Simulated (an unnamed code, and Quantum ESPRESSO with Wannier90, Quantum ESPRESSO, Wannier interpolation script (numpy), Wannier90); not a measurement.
# PtAu in the unnamed code and in Quantum ESPRESSO with Wannier90

Aim: run one cell of PtAu through two programs and see how far the Hall conductivities agree.

Calculated with the unnamed code, and Quantum ESPRESSO with Wannier90; PBE, plane waves, spinors with spin–orbit coupling; Wannier interpolation.

## 1. The structure

The structure is trigonal, space group R-3m (No. 166). The conventional cell has a = 2.819 Å, b = 2.819 Å, c = 14.260 Å, α = 90.00°, β = 90.00°, γ = 120.00°. Pt has 6 Pt at 2.82 Å and 6 Au at 2.88 Å nearest. Nearest to Au lie 6 Au at 2.82 Å and 6 Pt at 2.88 Å. Farther neighbours are not listed.

The cell is taken from the Materials Project. The cell comes from a database of computed structures and need not be a phase that has been made.

## 2. SCF on spinors, the unnamed code

A spin Hall current needs spin–orbit coupling here, so the states are spinors from the start. The run fixes the density and the energy scale for the windows of the Wannier step. A path through the zone is solved too, as a test for the model.

The input, input.yaml:

```yaml
crystal:
  lattice:
    - [1.409647813, 0.8138605443, 4.7534057247]
    - [-1.409647813, 0.8138605443, 4.7534057247]
    - [0.0, -1.6277210886, 4.7534057247]
  atoms:
    - { symbol: Pt, position: [0.5, 0.5, 0.5] }
    - { symbol: Au, position: [0.0, 0.0, 0.0] }
kpoints:
  mp_grid: { grid: [9, 9, 9] }
  band_path:
    path:
      - [0.0, 0.0, 0.0]
      - [0.5, 0.5, 0.5]
      - [0.8137899856, 0.1862100144, 0.5]
      - [0.5, -0.1862100144, 0.1862100144]
      - [0.5, 0.0, 0.0]
      - [0.0, 0.0, 0.0]
    npoints: 15
scf:
  occupations: { method: fermi_dirac, width: 0.05 }
  n_extra_bands: 17
  max_iter: 120
  lower_state_search: "off"
hamiltonian:
  xc: pbe
  pseudopotentials: { kind: paw_fr, paw: { folder: soft_1 } }
magnetization:
  noncollinear: true
  spin_orbit: true
output:
  write_bands: true
  eigenvalues: true
checkpoint:
  write: ck
```

Command:

```
> dft run input.yaml --threads 4 --pin off --max-ram 9216MiB --backend cpu --events-out ev --progress --plain --runs-dir out
```

Numbers of over 12 decimals in the logs are rounded to 6 here.

The log of the run:

```text
[...]
k-point 0: bands = [... 33 lower, 19.2764, 20.3498, 20.3498, 20.3943, 20.3943, 21.0985, 21.0985, 25.3703, ... 13 higher]
  k-point 1: bands = [... 33 lower, 19.2323, 19.3807, 19.3807, 20.6336, 20.6336, 22.4876, 22.4876, 25.4255, ... 13 higher]
  k-point 2: bands = [... 33 lower, 18.8794, 19.7721, 19.7721, 20.4125, 20.4125, 23.8556, 23.8556, 26.3796, ... 13 higher]
  k-point 84: bands = [... 33 lower, 18.8629, 19.0389, 19.0389, 20.1857, 20.1857, 20.6767, 20.6767, 32.5673, ... 13 higher]
[key lines of the parts left out:]
SCF converged after 9 iterations
Magnetization: |M| = 0.0000 μB,  M = (+0.0000, +0.0000, +0.0000) μB
Free energy (F): -25748.114032 eV
Fermi energy:    21.287245 eV
```

Wall time 11 s (4 threads of Arm Neoverse V1, shared host); peak memory 0.59 GiB; 43 s of CPU time.

Read from the output:

```
Fermi energy : 21.29 eV
```

The run, held to time reversal, converged; its Fermi energy lies at 21.29 eV on this program's zero.

## 3. Wannier functions

The dense sums are done on a tight-binding model made from this coarse mesh. The frozen window covers the Fermi energy, where the model has to be best; the outer window reaches high to give the trial orbitals states to project on.

Trial orbitals: Pt 6s, Pt 6p, Pt 5d, Au 6s, Au 6p and Au 5d (36 spinor functions). The windows are counted from the Fermi energy of the run before: outer to 38.6 eV above it, frozen to 3.0 eV.

input.yaml, the sections that differ from step 2:

```yaml
kpoints:
  mp_grid: { grid: [9, 9, 9] }
checkpoint:
  read: ck
output:
  wannier:
    kmesh: [6, 6, 6]
    projections:
      - { species: Pt, l: s, shell: 6 }
      - { species: Pt, l: p, shell: 6 }
      - { species: Pt, l: d, shell: 5 }
      - { species: Au, l: s, shell: 6 }
      - { species: Au, l: p, shell: 6 }
      - { species: Au, l: d, shell: 5 }
    seedname: w
    disentanglement: { window: [11.37, 59.89], frozen_window: [11.37, 24.29] }
# crystal, scf, hamiltonian, magnetization: as in step 2
```

The log of the run:

```text
[...]
Pt: the file doesn't list 6p, so it is added from the neutral free atom; the dataset's partial waves leave at most 1.8e-2 of an orbital's norm unspanned inside its sphere
Au: the file doesn't list 6p, so it is added from the neutral free atom; the dataset's partial waves leave at most 6.7e-3 of an orbital's norm unspanned inside its sphere
[...]
k-point 0: bands = [... 33 lower, 19.2763, 20.3499, 20.3499, 20.3942, 20.3942, 21.0984, 21.0984, 25.3703, ... 13 higher]
  k-point 1: bands = [... 33 lower, 19.2322, 19.3806, 19.3806, 20.6336, 20.6336, 22.4876, 22.4876, 25.4255, ... 13 higher]
  k-point 2: bands = [... 33 lower, 18.8793, 19.7720, 19.7720, 20.4125, 20.4125, 23.8556, 23.8556, 26.3796, ... 13 higher]
  k-point 84: bands = [... 33 lower, 18.8628, 19.0389, 19.0389, 20.1857, 20.1857, 20.6766, 20.6766, 32.5672, ... 13 higher]
[key lines of the parts left out:]
SCF converged after 3 iterations
Magnetization: |M| = 0.0000 μB,  M = (+0.0000, +0.0000, +0.0000) μB
Free energy (F): -25748.114032 eV
Fermi energy:    21.287177 eV
```

The job ended after 43 s (4 threads; peak memory 1.5 GiB; 2.4 min of CPU time).

The run wrote the overlaps, projections and energies for the next step.

## 4. Berry-phase sums

The spin Berry curvature peaks sharply where spin–orbit coupling splits states near the Fermi energy, so the sum is repeated on finer meshes, and a temperature smooths the occupation step.

A script picks the subspace from the projections, lowers the spread by a short descent, and takes spin and orbital operators from the orthonormalised projections. Pairs of states closer than 0.02 eV are damped in the spin and orbital sums (the key broadening serves the optics alone). Meshes are rounded to multiples of the Wannier mesh, and the results are averaged over the point group, which imposes its zeros and equalities. The tops of the windows are set anew from the energies on the Wannier mesh. 

The input, berry.in:

```
seed = w
model = projections
fermi_energy = 21.28725
temperature = 100
threads = 4
electrons = 21
meshes = 24 24 24  48 48 48  72 72 72
reduce_mesh = true
outer_window = 11.37 59.77
frozen_window = 11.37 24.29
subspace_iterations = 15
spread_steps = 150
start = atomic
broadening = 0.2
bands_file = bands.tsv
path = 0 0 0  0.5 0.5 0.5  0.81378999 0.18621001 0.5  0.5 -0.18621001 0.18621001  0.5 0 -0  0 0 0
check_window = 1.5
```

Command:

```
> python berry.py berry.in
```

The log of the run:

```text
Wannier interpolation of Berry-phase quantities

 bands 88, functions 36, k-points 216 (6 6 6), neighbours 8
 states in the outer window: 64 to 70; frozen: 20 to 24
 subspace: Omega_I = 29.4223 A^2 after 15 iterations; least singular value of the projections 8.23e-02; spread descent 65 steps; share on the trial orbitals 0.9920
 total spread 47.6368 A^2
   n      centre (A)                     spread (A^2)
   1    0.0000    0.0000    7.1301     1.5902
   2    0.0000    0.0000    7.1301     1.5902
   3    0.0000    0.0000    7.1301     2.1562
   4    0.0000    0.0000    7.1301     2.1562
   5    0.0000    0.0000    7.1301     2.1608
   6    0.0000    0.0000    7.1301     2.1608
[...]
sums are averaged over 24 operations of the point group (12 with time reversal)
 Fermi level of the model for 21 electrons at 100 K: 21.2363 eV (-51 meV from the typed one)

 bands on the path within 1.5 eV of the Fermi level: miss against the run's own, r.m.s. 3.5 meV, largest 22 meV (660 levels)
 model ready after 43 s

 anomalous Hall conductivity at the Fermi level (S/cm)
   mesh            T = 0: yz          zx          xy    |  T: yz          zx          xy       seconds   points summed
   24   24   24          0.0         0.0         0.0  |         0.0         0.0         0.0      10.1     13824
   48   48   48          0.0         0.0         0.0  |         0.0         0.0         0.0      10.6     14040
   72   72   72          0.0         0.0         0.0  |         0.0         0.0         0.0      30.3     40824
 mesh 24 24 24: spin Hall z:xy x:yz y:zx    1333.5    1538.7    1382.8; orbital     878.9   -1735.6    -777.7; Nernst   0.000   0.000   0.000
 mesh 48 48 48: spin Hall z:xy x:yz y:zx    1403.6    1530.6    1375.9; orbital     868.4   -1737.4    -769.9; Nernst   0.000   0.000   0.000
 mesh 72 72 72: spin Hall z:xy x:yz y:zx    1380.7    1533.2    1378.6; orbital     818.8   -1724.6    -779.6; Nernst   0.000   0.000   0.000
 largest part removed by the averaging on the shifted mesh 24 24 24 (noise of model and mesh): ahc 0, shc 10, ohc 19

 at the Fermi level, T = 100 K: states below 21.010, density of states 1.192 /eV a cell
[...]
plasma energies xx yy zz (eV):    6.811    6.811    4.822
[...]
spin Hall conductivity ((hbar/e) S/cm); rows current, columns field
   x       -38.9        0.0        0.0
             0.0       38.9     1533.2
             0.0    -1378.6        0.0
   y         0.0       38.9    -1533.2
            38.9        0.0        0.0
          1378.6        0.0        0.0
   z         0.0     1380.7        0.0
         -1380.7        0.0        0.0
             0.0        0.0        0.0
 orbital (atom-centred) Hall conductivity ((hbar/e) S/cm); rows current, columns field
   x       207.4        0.0        0.0
             0.0     -207.4    -1724.6
             0.0      779.6        0.0
   y         0.0     -207.4     1724.6
          -207.4        0.0        0.0
          -779.6        0.0        0.0
   z         0.0      818.8        0.0
          -818.8        0.0        0.0
             0.0        0.0        0.0
[...]
done after 94 s
```

The job ended after 94 s (4 threads; peak memory 1 GiB).

Counting electrons on the dense mesh moves the Fermi energy by -51 meV from the typed one; the mesh and smearing of the self-consistent run and the miss of the model all enter. All sums of the script use the moved value.

The model follows the run's bands within 1.5 eV of the Fermi energy to 3.5 meV r.m.s. and 22 meV at worst, inside the 50 and 400 meV that were set as limits.

On the meshes from coarse to fine the spin Hall component z:xy at 100 K reads 1334, 1404 and 1381 (hbar/e) S/cm. The last step changes it by about 2 %, so at the Fermi energy the sum has settled for this model.

T = 100 K, mesh [72, 72, 72]. The spin Hall conductivity by shift of the Fermi energy, zero at the neutral filling; values in (hbar/e) S/cm:

```csv
shift of the Fermi energy (eV),z:xy,x:yz,y:zx
-1.50,866,529,706
-1.35,791,714,897
-1.20,592,1196,1112
-1.05,64.4,1241,919
-0.95,126,1366,940
-0.80,767,1809,1318
-0.65,1189,1907,1556
-0.50,1470,1844,1626
-0.35,1470,1704,1554
-0.20,1441,1606,1474
-0.05,1412,1546,1399
0.00,1381,1533,1379
0.05,1406,1515,1360
0.20,1489,1435,1311
0.35,1498,1297,1214
0.50,1244,1082,1035
0.65,978,885,864
0.80,813,771,762
0.95,671,680,676
1.05,622,640,639
1.20,536,574,574
1.35,491,537,538
1.50,442,493,494
```

## 5. SCF on spinors, Quantum ESPRESSO

The second program starts from the same cell.

The input, scf.in:

```
&control
  calculation = 'scf', prefix = 'w', outdir = './tmp', pseudo_dir = './pseudo'
/
&system
  ibrav = 0, nat = 2, ntyp = 2
  ecutwfc = 71
  occupations = 'smearing', smearing = 'fd', degauss = 0.003675
  nbnd = 55
  noncolin = .true., lspinorb = .true.
/
&electrons
  conv_thr = 1e-09, mixing_beta = 0.4, mixing_mode = 'plain', electron_maxstep = 100
/
CELL_PARAMETERS angstrom
 1.40964781 0.81386054 4.75340572
 -1.40964781 0.81386054 4.75340572
 0.00000000 -1.62772109 4.75340572
ATOMIC_SPECIES
 Pt 1.0 Pt.upf
 Au 1.0 Au.upf
ATOMIC_POSITIONS crystal
 Pt 0.50000000 0.50000000 0.50000000
 Au 0.00000000 0.00000000 0.00000000
K_POINTS automatic
 9 9 9 0 0 0
```

Command:

```
> OMP_NUM_THREADS=1 mpirun -n 4 pw.x -nk 4 -in scf.in > scf.out
```

The log of the run:

```text
[excerpt: banner, timings and solver notes left out]
Program PWSCF v.7.5 starts
     bravais-lattice index     =            0
     lattice parameter (alat)  =       9.4947  a.u.
     unit-cell volume          =     220.8073 (a.u.)^3
     number of atoms/cell      =            2
     number of atomic types    =            2
     number of electrons       =        37.00
     number of Kohn-Sham states=           55
[...]
Called by electrons:
     Called by c_bands:
     Called by *egterg:
     Called by h_psi:
                                        0.00s GPU  (     761 calls)
     General routines
     Parallel routines
=------------------------------------------------------------------------------=
   JOB DONE.
=------------------------------------------------------------------------------=
=------------------------------------------------------------------------------=
   JOB DONE.
=------------------------------------------------------------------------------=
[key lines of the parts left out:]
!    total energy              =    -557.03572167 Ry
the Fermi energy is    21.4344 ev
convergence has been achieved in   9 iterations
```

Hardware: 4 MPI ranks.

Read from the output:

```
Fermi energy : 21.43 eV
```

The run, held to time reversal, converged; its Fermi energy lies at 21.43 eV on this program's zero.

## 6. States on the Wannier mesh

This interface needs every point of a uniform mesh, without symmetry, and many empty states for the outer window.

The input, nscf.in:

```
&control
  calculation = 'nscf', prefix = 'w', outdir = './tmp', pseudo_dir = './pseudo', verbosity = 'low'
/
&system
  ibrav = 0, nat = 2, ntyp = 2
  ecutwfc = 71
  occupations = 'smearing', smearing = 'fd', degauss = 0.003675
  nbnd = 90
  noncolin = .true., lspinorb = .true.
  nosym = .true., noinv = .true.
/
&electrons
  conv_thr = 1e-09, mixing_beta = 0.4, mixing_mode = 'plain', electron_maxstep = 100, diago_full_acc = .true.
/
CELL_PARAMETERS angstrom
 1.40964781 0.81386054 4.75340572
 -1.40964781 0.81386054 4.75340572
 0.00000000 -1.62772109 4.75340572
ATOMIC_SPECIES
 Pt 1.0 Pt.upf
 Au 1.0 Au.upf
ATOMIC_POSITIONS crystal
 Pt 0.50000000 0.50000000 0.50000000
 Au 0.00000000 0.00000000 0.00000000
K_POINTS crystal
216
 0.0000000000 0.0000000000 0.0000000000 0.00462963
 0.0000000000 0.0000000000 0.1666666667 0.00462963
 0.0000000000 0.0000000000 0.3333333333 0.00462963
 ... (the rest of the uniform mesh)
```

Command:

```
> OMP_NUM_THREADS=1 mpirun -n 4 pw.x -nk 4 -in nscf.in > nscf.out
```

The log of the run:

```text
[excerpt: banner, timings and solver notes left out]
[banner, memory and clock lines left out]
     bravais-lattice index     =            0
     lattice parameter (alat)  =       9.4947  a.u.
     unit-cell volume          =     220.8073 (a.u.)^3
     number of atoms/cell      =            2
     number of atomic types    =            2
     number of electrons       =        37.00
     number of Kohn-Sham states=           90
     kinetic-energy cutoff     =      71.0000  Ry
     charge density cutoff     =     284.0000  Ry
[...]
Dense  grid:    17917 G-vectors     FFT dimensions: (  54,  54,  54)
     The potential is recalculated from file :
     ./tmp/w.save/charge-density
     Starting wfcs are   40 randomized atomic wfcs +   50 random wfcs
     Band Structure Calculation
     End of band structure calculation
     Number of k-points >= 100: set verbosity='high' to print the bands.
     the Fermi energy is    21.2717 ev
     (compare with:    21.4344 eV, computed in scf)
     XML data file, pseudopotentials, collected wavefunctions
                                        0.00s GPU  (    2065 calls)
                                        0.00s GPU  (    2065 calls)
```

## 7. Overlaps, projections and spin matrices

Overlaps between neighbouring points give spreads and the position operator; the spin matrices serve the spin current.

The input, pw2wan.in:

```
&inputpp
  outdir = './tmp', prefix = 'w', seedname = 'w'
  write_mmn = .true., write_amn = .true., write_spn = .true., spn_formatted = .true.
/
```

Command:

```
> OMP_NUM_THREADS=1 mpirun -n 4 pw2wannier90.x -in pw2wan.in > pw2wannier90.out
```

The log of the run:

```text
[excerpt: banner, timings and solver notes left out]
[banner, memory and clock lines left out]
     Reading nscf_save data
     ./tmp/w.save/
     IMPORTANT: XC functional enforced from input :
     Exchange-correlation= PBE
                           (   1   4   3   4   0   0   0)
     Any further DFT definition will be discarded
     Please, verify this is what you really want
     Reading collected, re-writing distributed wavefunctions
      Spin CASE ( non-collinear )
  Wannier mode is: standalone
  -----------------
  *** Reading nnkp
  -----------------
[...]
0.000000   -0.000000    1.419104  1  1  1    1.000000
[... cut ...]
  *** Compute  A projections
  Number of local k points =      216
  AMN calculated
  ---------------
  *** Compute  M
  ---------------
  Number of local k points =      216
  MMN calculated
  ------------------
  *** Compute  Spin
  ------------------
  Number of local k points =      216
  SPIN calculated
  *** Orbital terms are not computed
  *** SHC terms are not computed
  ----------------
  *** Write bands
  ----------------
  *** Plot info is not printed
  *** Parity info is not printed
  ------------
  *** Stop pp
  ------------
     Internal routines:
     Internal routines:
```

## 8. Wannier90

The subspace is chosen for smoothness across the zone with the frozen states kept; with no localisation steps the functions are the projections of the trial orbitals on that subspace.

The input, w.win:

```
num_wann = 36
num_bands = 74
exclude_bands = 1-16
dis_win_max = 61.29
dis_froz_max = 24.43
dis_num_iter = 40
dis_conv_tol = 1e-7
dis_mix_ratio = 0.8
num_iter = 0
conv_tol = 1e-6
conv_window = 4
num_print_cycles = 50
guiding_centres = true
spinors = true
spn_formatted = true
write_u_matrices = true
begin projections
f=0.500000,0.500000,0.500000:s;p;d
f=0.000000,0.000000,0.000000:s;p;d
end projections
begin unit_cell_cart
ang
 1.40964781 0.81386054 4.75340572
 -1.40964781 0.81386054 4.75340572
 0.00000000 -1.62772109 4.75340572
end unit_cell_cart
begin atoms_frac
Pt 0.50000000 0.50000000 0.50000000
Au 0.00000000 0.00000000 0.00000000
end atoms_frac
mp_grid = 6 6 6
begin kpoints
 0.0000000000 0.0000000000 0.0000000000
 0.0000000000 0.0000000000 0.1666666667
 0.0000000000 0.0000000000 0.3333333333
 ... (the rest of the uniform mesh)
end kpoints
```

Command:

```
> OMP_NUM_THREADS=1 mpirun -n 4 wannier90.x w > wannier90.out
```

The log of the run:

```text
[excerpt: banners, tables of k-points and intermediate centres left out]
                                    SYSTEM
                                    ------
                              Lattice Vectors (Ang)
                    a_1     1.409648   0.813861   4.753406
                    a_2    -1.409648   0.813861   4.753406
                    a_3     0.000000  -1.627721   4.753406
                   Unit Cell Volume:      32.72026  (Ang^3)
                        Reciprocal-Space Vectors (Ang^-1)
                    b_1     2.228637   1.286704   0.440609
[...]
 All done: wannier90 exiting
```

Wannier90's subspace iteration was stopped at its cap, which is common practice; the check of the interpolation is the first test of the model.

Numbers from this step:

```yaml
gauge_invariant_spread: 28.60 Å²
diagonal_spread: 0.001548 Å²
off_diagonal_spread: 20.60 Å²
total_spread: 49.20 Å²
```

Interpolated by postw90 (geninterp) along a path through the zone, the model misses the run's bands near the Fermi energy by 4.9 meV r.m.s. (34 meV at most).

(Part 1 of 2 ends here.)

[Logs and program files are shortened in this print: banners, set-up blocks, solver, clock and traceback lines can be left out without a mark of their own.]

[Logs are printed without paths, hosts, clocks, repeated set-up lines and the standing remarks that a program may print on its own settings, such as how far it seeks lower states.]

[Hosts, paths, dates, database ids (printed as entryN), source tags and the programs' standing remarks are cut or masked in the printed files.]

[Where a cell is said to come from a database of computed structures, the database is the Materials Project.]

[Lattice constants of own cells that a recipe calls measured were typed without a cited source.]
